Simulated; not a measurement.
```json
{"subject": "Tc of V3Si (Pm-3n) from its phonons", "lattice_ang": [[4.7009, 0.0, -0.0], [0.0, 4.7009, 0.0], [-0.0, -0.0, 4.7009]], "atoms": [["V", 0.25, 0.0, 0.5], ["V", 0.5, 0.75, 1.0], ["V", 0.75, 0.0, 0.5], ["V", 0.5, 0.25, 1.0], ["V", 1.0, 0.5, 0.75], ["V", 1.0, 0.5, 0.25], ["Si", 0.0, 0.0, 1.0], ["Si", 0.5, 0.5, 0.5]], "method": "DFT PBE, scalar-relativistic, plane waves, PAW; PAW set soft_1", "program": "unnamed code", "settings_of_one_run": "cutoff 420 eV, 6×6×6 k-mesh, Methfessel-Paxton occupations, smearing width 0.2 eV, 12×12×12 scattering mesh, 2×2×2 q-mesh, PAW set soft 1", "cost": "5 runs, 16 min in all on 8 threads of Arm Neoverse V2, shared host (the runs of this entry)", "notes": "In doubt: the program doubts the meshes or the phonons of the coupling sums (in some of the runs), which bears on λ, Tc and transport values. This run has no spin polarisation, although V can carry a moment. The program’s warnings: phonon interpolation lacks quadrupole term and vibrations at or below zero. By the run’s own test λ is not converged in the fine mesh: it moves by 26 % between the two finest, and by up to 48 % in the other runs. The run’s transport test calls it not converged in the mesh; ρ(300 K) moves by 3 % in the component that moves most. These meshes are coarse. μ* is a typed number, phonons are harmonic, and spin fluctuations are left out; at μ* = 0.13 McMillan’s formula turns 1 % in λ into about 0.60 % in Tc.", "results": {"meshes": "q 2×2×2, k 6×6×6, scattering 12×12×12", "coupling_constant_lambda": "2.41", "log_mean_phonon_energy_omega_log": "18.7 meV", "allen_dynes_tc_at_mu_star_0p1": "43 K", "allen_dynes_tc_at_mu_star_0p13": "39.7 K", "anisotropic_eliashberg_tc_at_mu_star_0p1": "42.4 K", "anisotropic_eliashberg_tc_at_mu_star_0p13": "39 K"}}
```

[Logs are printed without paths, hosts, clocks, repeated set-up lines and the standing remarks that a program may print on its own settings, such as how far it seeks lower states.]

[Hosts, paths, dates, database ids (printed as entryN), source tags and the programs' standing remarks are cut or masked in the printed files.]
